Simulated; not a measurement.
# Muon sites in CdIn2O4

Wanted: stable muon positions in CdIn2O4, their energies and their couplings to electrons and nuclei. The muon is a hydrogen atom in the runs.

Calculated with an electronic-structure code; DFT, PBE, plane-wave PAW, PAW set soft_2, spin-polarised where the cell is neutral, scalar-relativistic.

In doubt: warnings of the run leave room for a lower electronic state (step 3), so energies may not be the lowest and differences between runs may mislead.

### Step 1. Set-up

The cell holds 15 atoms: 4 In, 2 Cd, 8 O and 1 H. Cell: a = 6.481 Å, b = 6.481 Å, c = 6.481 Å, α = 60.0°, β = 120.0°, γ = 120.0°. It derives from CdIn2O4. Nearest the centre at fractional (0.270, 0.263, 0.274): H15 at 0.00 Å, O10 at 1.95 Å, O14 at 1.97 Å, O7 at 2.03 Å, O11 at 2.08 Å, In4 at 2.08 Å, In3 at 2.09 Å, Cd6 at 2.12 Å. The cell carries charge +1.

As a file:

```cif
data_structure
_symmetry_space_group_name_H-M 'P 1'
_symmetry_Int_Tables_number 1
_cell_length_a 6.4813
_cell_length_b 6.4813
_cell_length_c 6.4813
_cell_angle_alpha 60.000
_cell_angle_beta 120.000
_cell_angle_gamma 120.000
_cell_volume 192.52
loop_
_atom_site_label
_atom_site_type_symbol
_atom_site_fract_x
_atom_site_fract_y
_atom_site_fract_z
_atom_site_occupancy
In1 In 0.87500 0.62500 0.12500 1
In2 In 0.87500 0.12500 0.62500 1
In3 In 0.87500 0.12500 0.12500 1
In4 In 0.37500 0.12500 0.12500 1
Cd5 Cd 0.25000 0.75000 0.75000 1
Cd6 Cd 0.50000 0.50000 0.50000 1
O7 O 0.11500 0.88500 0.34500 1
O8 O 0.63500 0.90500 0.36500 1
O9 O 0.65500 0.88500 0.88500 1
O10 O 0.63500 0.36500 0.36500 1
O11 O 0.11500 0.34500 0.88500 1
O12 O 0.63500 0.36500 0.90500 1
O13 O 0.11500 0.88500 0.88500 1
O14 O 0.09500 0.36500 0.36500 1
H15 H 0.26971 0.26316 0.27407 1
```

### Step 2. Start at (0.270, 0.263, 0.274), cell charge +1

The muon is put into a void, 1.95 Å from the nearest atom. The cell has one electron fewer, as for a bare positive muon.

Contents of input.yaml:

```yaml
crystal:
  lattice:
    - [0.0, 4.583, 4.583]
    - [4.583, -4.583, 0.0]
    - [4.583, 0.0, -4.583]
  atoms:
    - { symbol: In, position: [0.875, 0.625, 0.125] }
    - { symbol: In, position: [0.875, 0.125, 0.625] }
    - { symbol: In, position: [0.875, 0.125, 0.125] }
    - { symbol: In, position: [0.375, 0.125, 0.125] }
    - { symbol: Cd, position: [0.25, 0.75, 0.75] }
    - { symbol: Cd, position: [0.5, 0.5, 0.5] }
    - { symbol: O, position: [0.115, 0.885, 0.345] }
    - { symbol: O, position: [0.635, 0.905, 0.365] }
    - { symbol: O, position: [0.655, 0.885, 0.885] }
    - { symbol: O, position: [0.635, 0.365, 0.365] }
    - { symbol: O, position: [0.115, 0.345, 0.885] }
    - { symbol: O, position: [0.635, 0.365, 0.905] }
    - { symbol: O, position: [0.115, 0.885, 0.885] }
    - { symbol: O, position: [0.095, 0.365, 0.365] }
    - { symbol: H, position: [0.26971, 0.26316, 0.27407] }
total_charge: 1
kpoints:
  mp_grid: { grid: [2, 2, 2] }
scf:
  lower_state_search: "off"
  occupations: { method: fermi_dirac, width: 0.02 }
hamiltonian:
  xc: pbe
output:
  efg:
    contact_densities: true
    quadrupole_moments_barn: { In: 0.772, O: -0.02558 }
  forces: true
# [... lines on directions and stored grids left out ...]
relax:
  f_tol: 0.03
  max_steps: 35
```

Launch:

```
$ dft run input.yaml --threads 2 --pin off --max-ram 5120MiB --backend cpu --events-out ev --progress --plain --runs-dir out
```

Numbers of over 12 decimals in the logs are rounded to 6 here.

What it wrote:

```text
Cd, In: output.efg is read without spin–orbit coupling, which moves field gradients at and beside such atoms by some per cent and up to a factor of two; PAW files take it under magnetization.noncollinear and magnetization.spin_orbit
Engine: dft, aarch64-unknown-linux-gnu
Pseudopotentials: kind: paw
Pseudopotential: In, paw, valence charge 13, recommended cutoff 420 eV (normal), In.paw
Pseudopotential: Cd, paw, valence charge 20, recommended cutoff 420 eV (normal), Cd.paw
Pseudopotential: O, paw, valence charge 6, recommended cutoff 420 eV (normal), O.paw
Pseudopotential: H, paw, valence charge 1, recommended cutoff 420 eV (normal), H.paw
Functional definition: PBE
  parameter kappa = 0.804
  parameter beta = 0.066725
  exchange = pbe_x(kappa = kappa, mu = beta*pi^2/3)
  correlation = pbe_c(beta = beta)
Crystal: 15 atoms, lattice volume = 192.522 Å³
Basis set: ecut = 420 eV, 3719 PW (Γ), exchange–correlation on 90×90×90 points (8 copies of the dense FFT grid, shifted against one another)
Bands: 85, of which v1, the nominal top of the filled ones, is band 70 counted from 1 (69 counted from 0)
Symmetry: 1 space group operations
Space group: P1 (ITA 1), of the structure as read, at distance tolerance 5.8e-5 Å
k-points: 8
Non-local potential: In, projectors of the file, l = 0: 2, l = 1: 2, l = 2: 2, l = 3: 2
Non-local potential: Cd, projectors of the file, l = 0: 3, l = 1: 2, l = 2: 2, l = 3: 1
Non-local potential: O, projectors of the file, l = 0: 2, l = 1: 2, l = 2: 1
Non-local potential: H, projectors of the file, l = 0: 2, l = 1: 1
PAW form: soft (Blöchl's): semilocal exchange-correlation on the pseudo side does not see the compensation charge
PAW one-centre angular grid: In, 590 points (default); XC on 64 Gauss nodes
PAW one-centre angular grid: Cd, 590 points (default); XC on 64 Gauss nodes
PAW one-centre angular grid: O, 110 points (default); XC on 64 Gauss nodes
PAW one-centre angular grid: H, 110 points (default); XC on 64 Gauss nodes
Initial density: superposition of atomic densities (neutral atoms scaled as one to the charged cell's electrons: chi_scale 0, normalization atom), corrected by the library's trained network
Initial wavefunctions: pseudopotential atomic-orbital guess
Functional: x = pbe(κ = 0.804, μ = 0.219515), c = pbe(β = 0.066725)
SCF iter   1: F=—  HF=-43463.627363 eV  |F-HF|=—  |Δ(HF+E_count)|=         —  Δρ=3.30e-2  dr2=2.38e0  ethr=1.77e-3  ⟨swp⟩=6.0  Hψ=2550  notcnv=0  defer=3
preconditioner: auto → Resta (q_TF=auto, 2.587 Å⁻¹)  ε∞=4.8  [insulator: Δε(μ)=0.454 eV  Ē_g=15.287 eV  σ=0.020 eV  W_gap=1.00  n_scr=58 (ndim 8)  ℏωp=29.8 eV  f_vac=0.056  D(μ)=0.00/eV (n_scr^D=0)  ε∞_Penn≈4.8]
[...]
NSCF: frozen V_eff on 8 k-points
[...]
SCF converged after 8 iterations
Free energy (F): -43465.991303 eV
Harris-Foulkes:  -43465.991303 eV  (|F-HF|=3.49e-9)
Internal energy: -43465.991303 eV  (E = F + TS)
E sigma→0 (E₀):  -43465.991303 eV
Fermi energy:    9.345280 eV
[...]
--- Forces (eV/Å), atoms counted from 1 ---
  atom   1  In     0.02265442     0.00575352    -0.01677911
  atom   2  In     0.02051640    -0.01715280     0.00329777
  atom   3  In    -0.00039848     0.02399395     0.01829350
  atom   4  In     0.01678653    -0.02151099    -0.02281423
  atom   5  Cd    -0.01475478    -0.00251960    -0.00482833
  atom   6  Cd    -0.01043230     0.00263327     0.00873981
  atom   7  O     -0.02335672     0.00408452     0.00320893
  atom   8  O      0.01106971    -0.01381961     0.00491429
[...]
atom  12  O      0.01446978     0.00418863    -0.01246718
  atom  13  O      0.00143361    -0.00349920    -0.00154330
  atom  14  O     -0.00853733    -0.01348640    -0.01111833
  atom  15  H     -0.00047288     0.00248233     0.00032404
  max |Σ_I F_I| component: 2.89e-5 eV/Å
--- PAW observables at the nuclei: V_zz in 10²¹ V/m², potentials from the cell's mean, atoms counted from 1 ---
[...]
atom  14  O  V_zz =    +1.768439   η = 0.5348   by run symmetry: allowed   C_q = -1.0938 MHz
            electrostatic potential = -626.514536 V   contact ρ = 2157.928117 e/Å³
  atom  15  H  V_zz =    +3.766092   η = 0.0605   by run symmetry: allowed
            electrostatic potential = -43.536998 V   contact ρ = 2.974236 e/Å³
--- Band table (eV; the first three rows and the last of 8) ---
  k-point 0: bands = [... 66 lower, 8.6948, 8.7334, 8.7529, 8.7666, 9.8465, 13.8960, 14.1156, 14.4623, ... 11 higher]
  k-point 1: bands = [... 66 lower, 8.3313, 8.5805, 8.7869, 8.8188, 12.5214, 12.7083, 14.5502, 15.1880, ... 11 higher]
  k-point 2: bands = [... 66 lower, 8.3196, 8.5951, 8.7601, 8.8102, 12.5294, 12.7018, 14.7455, 14.9463, ... 11 higher]
  k-point 7: bands = [... 66 lower, 8.5096, 8.5332, 8.6259, 8.7947, 12.2986, 12.8080, 14.5973, 14.8904, ... 11 higher]
--- Relaxed structure (14 steps of the walk, 13 accepted, 0 SCFs on fresh bases) ---
  F+E_penalty+E_count = -43465.99130283 eV   max|allowed force component| = 2.750e-2 eV/Å
  atoms:
    - { symbol: In, position: [0.875367, 0.641200, 0.102259] }
    - { symbol: In, position: [0.866453, 0.126394, 0.611866] }
    - { symbol: In, position: [0.871329, 0.133483, 0.110052] }
    - { symbol: In, position: [0.360769, 0.128937, 0.088310] }
    - { symbol: Cd, position: [0.239172, 0.742666, 0.738322] }
    - { symbol: Cd, position: [0.476532, 0.540241, 0.498768] }
    - { symbol: O, position: [0.109697, 0.894737, 0.322278] }
    - { symbol: O, position: [0.631219, 0.934656, 0.338629] }
    - { symbol: O, position: [0.653741, 0.886779, 0.878530] }
    - { symbol: O, position: [0.576843, 0.326006, 0.387745] }
    - { symbol: O, position: [0.100781, 0.337196, 0.870449] }
    - { symbol: O, position: [0.634535, 0.376362, 0.903451] }
    - { symbol: O, position: [0.102552, 0.891468, 0.860984] }
    - { symbol: O, position: [0.068603, 0.374136, 0.347723] }
    - { symbol: H, position: [0.452115, 0.178900, 0.464704] }
```

Elapsed: 60 s, on 2 threads of Arm Neoverse V2, shared host; peak memory 0.64 GiB; 1.9 min of CPU time.

Relaxation path:

```csv
step,energy less that of the first step (eV),largest force component (eV/Å)
1,0.0000,1.1751
2,-0.5082,0.5280
3,-0.7459,0.7894
4,-1.1841,1.6522
5,-2.0684,2.5694
6,-1.9894,8.3846
7,-2.6050,1.7803
8,-2.8087,1.4389
9,-2.9829,0.4226
10,-3.0888,0.7927
11,-3.1670,0.4646
12,-3.1899,0.0815
13,-3.1922,0.0313
14,-3.1923,0.0275
```

Relaxation step 6 was tried and not accepted.

The atoms that moved most (Å):

```
atom      dx      dy      dz  length
 H15   0.488   1.222  -0.038   1.316
 O10  -0.074  -0.088  -0.371   0.388
 Cd6   0.179  -0.292  -0.102   0.357
 In4  -0.150  -0.083   0.103   0.200
  O8   0.015  -0.153   0.104   0.186
 O14  -0.037  -0.163  -0.042   0.172
 In1  -0.030  -0.073   0.106   0.132
 O13  -0.080  -0.087   0.053   0.130
```

Final coordinates:

```cif
data_structure
_symmetry_space_group_name_H-M 'P 1'
_symmetry_Int_Tables_number 1
_cell_length_a 6.4813
_cell_length_b 6.4813
_cell_length_c 6.4813
_cell_angle_alpha 60.000
_cell_angle_beta 120.000
_cell_angle_gamma 120.000
_cell_volume 192.52
loop_
_atom_site_label
_atom_site_type_symbol
_atom_site_fract_x
_atom_site_fract_y
_atom_site_fract_z
_atom_site_occupancy
In1 In 0.87537 0.64120 0.10226 1
In2 In 0.86645 0.12639 0.61187 1
In3 In 0.87133 0.13348 0.11005 1
In4 In 0.36077 0.12894 0.08831 1
Cd5 Cd 0.23917 0.74267 0.73832 1
Cd6 Cd 0.47653 0.54024 0.49877 1
O7 O 0.10970 0.89474 0.32228 1
O8 O 0.63122 0.93466 0.33863 1
O9 O 0.65374 0.88678 0.87853 1
O10 O 0.57684 0.32601 0.38774 1
O11 O 0.10078 0.33720 0.87045 1
O12 O 0.63453 0.37636 0.90345 1
O13 O 0.10255 0.89147 0.86098 1
O14 O 0.06860 0.37414 0.34772 1
H15 H 0.45212 0.17890 0.46470 1
```

Nearest to the muon at the end: O 0.98 Å, O 2.18 Å, In 2.36 Å, Cd 2.38 Å, In 2.50 Å, O 2.53 Å. The second moment of the nuclear dipoles gives a zero-field width Δ of 0.248 μs⁻¹.

### Step 3. Start at (0.270, 0.263, 0.274), neutral cell

The muon is put into a void, 1.95 Å from the nearest atom. The cell keeps the electron, as for muonium.

Edit input.yaml of step 2 so:

```diff
@@ -20,4 +20,5 @@
     - { symbol: O, position: [0.095, 0.365, 0.365] }
-    - { symbol: H, position: [0.26971, 0.26316, 0.27407] }
-total_charge: 1
+    - { symbol: H, position: [0.26971, 0.26316, 0.27407], spin: 0.8 }
+magnetization:
+  spin_polarized: true
 kpoints:
```

What it wrote:

```text
[...]
Crystal: 15 atoms, lattice volume = 192.522 Å³
Basis set: ecut = 420 eV, 3719 PW (Γ), exchange–correlation on 90×90×90 points (8 copies of the dense FFT grid, shifted against one another)
Bands: 86, of which v1, the nominal top of the filled ones, is band 71 counted from 1 (70 counted from 0)
Symmetry: 1 space group operations
[...]
k-points: 8
[...]
Starting moments: Σ|m| = 0.8 μB on 1 of 15 sites
[...]
SCF iter   1: F=—  HF=-43455.557287 eV  |F-HF|=—  |Δ(HF+E_count)|=         —  Δρ=4.01e-2 (↑3.96e-2 ↓4.01e-2)  dr2=9.37e0  dr2_m=4.68e-2  M=0.750 μB ∫|m|=0.797 μB  β_m=0.30  ethr=3.10e-3  ⟨swp⟩=6.0  Hψ=4961  notcnv=0  defer=2
[...]
spin=Collinear: Kerker preconditioning applied to the charge; magnetization (m = ρ↑ − ρ↓) channel mixes plain (no charge-response kernel on spin).
[...]
--- Relaxed structure (13 steps of the walk, 13 accepted, 0 SCFs on fresh bases) ---
  F+E_penalty+E_count = -43453.41517216 eV   max|allowed force component| = 6.220e-3 eV/Å
  atoms:
    - { symbol: In, position: [0.867961, 0.634241, 0.101511] }
    - { symbol: In, position: [0.868030, 0.134262, 0.601634] }
    - { symbol: In, position: [0.867958, 0.134183, 0.101587] }
    - { symbol: In, position: [0.367959, 0.134193, 0.101593] }
    - { symbol: Cd, position: [0.244325, 0.763225, 0.725272] }
    - { symbol: Cd, position: [0.491628, 0.505075, 0.478030] }
    - { symbol: O, position: [0.102931, 0.895848, 0.309867] }
    - { symbol: O, position: [0.628311, 0.915143, 0.341341] }
    - { symbol: O, position: [0.659671, 0.895894, 0.866583] }
    - { symbol: O, position: [0.633059, 0.372615, 0.336512] }
    - { symbol: O, position: [0.107666, 0.353264, 0.861922] }
    - { symbol: O, position: [0.633015, 0.372591, 0.893293] }
    - { symbol: O, position: [0.102971, 0.895899, 0.866589] }
    - { symbol: O, position: [0.076224, 0.372607, 0.336510] }
    - { symbol: H, position: [0.368002, 0.134118, 0.601826] }
[key lines of the parts left out:]
SCF converged after 8 iterations
Magnetization: 0.5000 μB (70.7500 up, 70.2500 down)
Free energy (F): -43453.415172 eV
Fermi energy:    10.188622 eV
```

Wall time 5.5 min (2 threads); peak memory 1.1 GiB; 11 min of CPU time.

The steps of the relaxation:

```csv
step,energy less that of the first step (eV),largest force component (eV/Å)
1,0.0000,0.8315
2,-0.2734,0.2280
3,-0.3493,0.2182
4,-0.3697,0.3591
5,-0.4088,0.1686
6,-0.4612,0.1946
7,-0.5192,0.2560
8,-0.5531,0.6330
9,-0.6394,0.3885
10,-0.7027,0.1159
11,-0.7289,0.0695
12,-0.7352,0.0104
13,-0.7355,0.0062
```

The atoms that moved most (Å):

```
atom      dx      dy      dz  length
 H15   0.911   1.042  -1.052   1.738
  O7  -0.111  -0.105   0.106   0.186
 O10  -0.096  -0.044   0.122   0.161
 O14  -0.096  -0.121   0.045   0.161
 Cd5  -0.053  -0.087   0.087   0.134
  O8  -0.062  -0.077   0.078   0.126
 In1  -0.065  -0.075   0.075   0.125
 In3  -0.065  -0.074   0.075   0.124
```

The relaxed structure:

```xyz
15
Lattice="0.0000 4.5830 4.5830 4.5830 -4.5830 0.0000 4.5830 0.0000 -4.5830" Properties=species:S:1:pos:R:3 pbc="T T T"
In    3.3720    1.0711    3.5126
In    3.3726    3.3629    1.2209
In    1.0805    3.3629    3.5123
In    1.0806    1.0713    1.2208
Cd    6.8218   -2.3781   -2.2042
Cd    4.5056   -0.0616    0.0623
O     5.5258   -3.6339   -0.9484
O     5.7585   -1.3146    1.3152
O     8.0774   -1.0826   -0.9483
O     3.2499    1.1936    1.3591
O     5.5692   -1.1256   -3.4568
O     5.8016    1.1935   -1.1929
O     8.0775   -3.6340   -3.4997
O     3.2499   -1.3583   -1.1929
H     3.3728    1.0719   -1.0716
```

Nearest to the muon at the end: Cd 1.96 Å, Cd 1.96 Å, O 2.43 Å, O 2.43 Å, O 2.43 Å, O 2.44 Å. The cell's moment is 0.50 μB: the electron is only partly bound, so no coupling is read.

### Step 4. Start at (0.131, 1.045, 0.196), cell charge +1

The muon is put 1.00 Å from its nearest atom, a rough guess at a bonding site. The cell has one electron fewer, as for a bare positive muon.

Edit input.yaml of step 3 so:

```diff
@@ -20,5 +20,4 @@
     - { symbol: O, position: [0.095, 0.365, 0.365] }
-    - { symbol: H, position: [0.26971, 0.26316, 0.27407], spin: 0.8 }
-magnetization:
-  spin_polarized: true
+    - { symbol: H, position: [0.13136, 1.04474, 0.19617] }
+total_charge: 1
 kpoints:
@@ -35,3 +34,2 @@
   forces: true
-# [... lines on directions and stored grids left out ...]
 relax:
```

What it wrote:

```text
[...]
Crystal: 15 atoms, lattice volume = 192.522 Å³
Basis set: ecut = 420 eV, 3719 PW (Γ), exchange–correlation on 90×90×90 points (8 copies of the dense FFT grid, shifted against one another)
Bands: 85, of which v1, the nominal top of the filled ones, is band 70 counted from 1 (69 counted from 0)
Symmetry: 1 space group operations
[...]
k-points: 8
[...]
SCF iter   1: F=—  HF=-43463.602334 eV  |F-HF|=—  |Δ(HF+E_count)|=         —  Δρ=2.68e-2  dr2=1.20e0  ethr=1.77e-3  ⟨swp⟩=6.1  Hψ=2782  notcnv=0  defer=5
[...]
SCF iter   7: F=-43463.128515 eV  HF=-43463.128504 eV  |F-HF|=1.13e-5  |Δ(HF+E_count)|=   9.25e-6  Δρ=9.93e-5  dr2=1.67e-5  ethr=1.61e-8  ⟨swp⟩=3.2  Hψ=2771  notcnv=0
SCF 1 converged in 7 iterations: F = -43463.128515 eV  dr2 = 1.67e-5
[...]
electrostatic potential = -43.517928 V   contact ρ = 2.987620 e/Å³
--- Relaxed structure (12 steps of the walk, 11 accepted, 0 SCFs on fresh bases) ---
  F+E_penalty+E_count = -43465.99164998 eV   max|allowed force component| = 1.281e-2 eV/Å
  atoms:
    - { symbol: In, position: [0.853557, 0.612899, 0.095474] }
    - { symbol: In, position: [0.859766, 0.121575, 0.600264] }
    - { symbol: In, position: [0.855350, 0.126086, 0.095878] }
    - { symbol: In, position: [0.367110, 0.125254, 0.091045] }
    - { symbol: Cd, position: [0.252461, 0.713283, 0.792033] }
    - { symbol: Cd, position: [0.490558, 0.511459, 0.470565] }
    - { symbol: O, position: [0.147257, 0.926311, 0.365129] }
    - { symbol: O, position: [0.626767, 0.916778, 0.335765] }
    - { symbol: O, position: [0.659067, 0.879566, 0.878556] }
    - { symbol: O, position: [0.623378, 0.362733, 0.336454] }
    - { symbol: O, position: [0.095779, 0.318921, 0.871271] }
    - { symbol: O, position: [0.621695, 0.361581, 0.878460] }
    - { symbol: O, position: [0.096468, 0.878832, 0.876059] }
    - { symbol: O, position: [0.075288, 0.365330, 0.337805] }
    - { symbol: H, position: [0.256860, 1.074131, 0.421412] }
[key lines of the parts left out:]
SCF converged after 2 iterations
Free energy (F): -43465.991650 eV
Fermi energy:    9.346590 eV
```

The job ended after 41 s (2 threads; peak memory 0.63 GiB; 78 s of CPU time).

Relaxation path:

```csv
step,energy less that of the first step (eV),largest force component (eV/Å)
1,0.0000,6.3986
2,-1.4119,1.3669
3,-1.7540,0.8726
4,-2.0385,0.8139
5,-2.2715,1.0565
6,-2.5124,0.7741
7,-2.7039,0.5511
8,-2.8368,0.1766
9,-2.8248,0.4146
10,-2.8571,0.1379
11,-2.8631,0.0130
12,-2.8631,0.0128
```

Relaxation step 9 was tried and not accepted.

The atoms that moved most (Å):

| atom | dx | dy | dz | length |
| --- | --- | --- | --- | --- |
| H15 | 1.167 | 0.440 | -0.457 | 1.328 |
| O7 | 0.282 | -0.041 | 0.056 | 0.290 |
| Cd5 | 0.024 | 0.180 | -0.181 | 0.256 |
| In1 | -0.191 | -0.043 | 0.037 | 0.199 |
| In4 | -0.154 | -0.037 | 0.119 | 0.199 |
| O11 | -0.182 | 0.031 | -0.025 | 0.187 |
| O10 | -0.141 | -0.043 | 0.078 | 0.167 |
| In3 | -0.128 | -0.095 | 0.043 | 0.166 |

Nearest to the muon at the end: O 0.98 Å, O 2.30 Å, Cd 2.37 Å, In 2.41 Å, O 2.41 Å, In 2.45 Å. The second moment of the nuclear dipoles gives a zero-field width Δ of 0.246 μs⁻¹.

[end of part 1 of 2]

[Logs are printed without paths, hosts, clocks, repeated set-up lines and the standing remarks that a program may print on its own settings, such as how far it seeks lower states.]

[Hosts, paths, dates, database ids (printed as entryN), source tags and the programs' standing remarks are cut or masked in the printed files.]
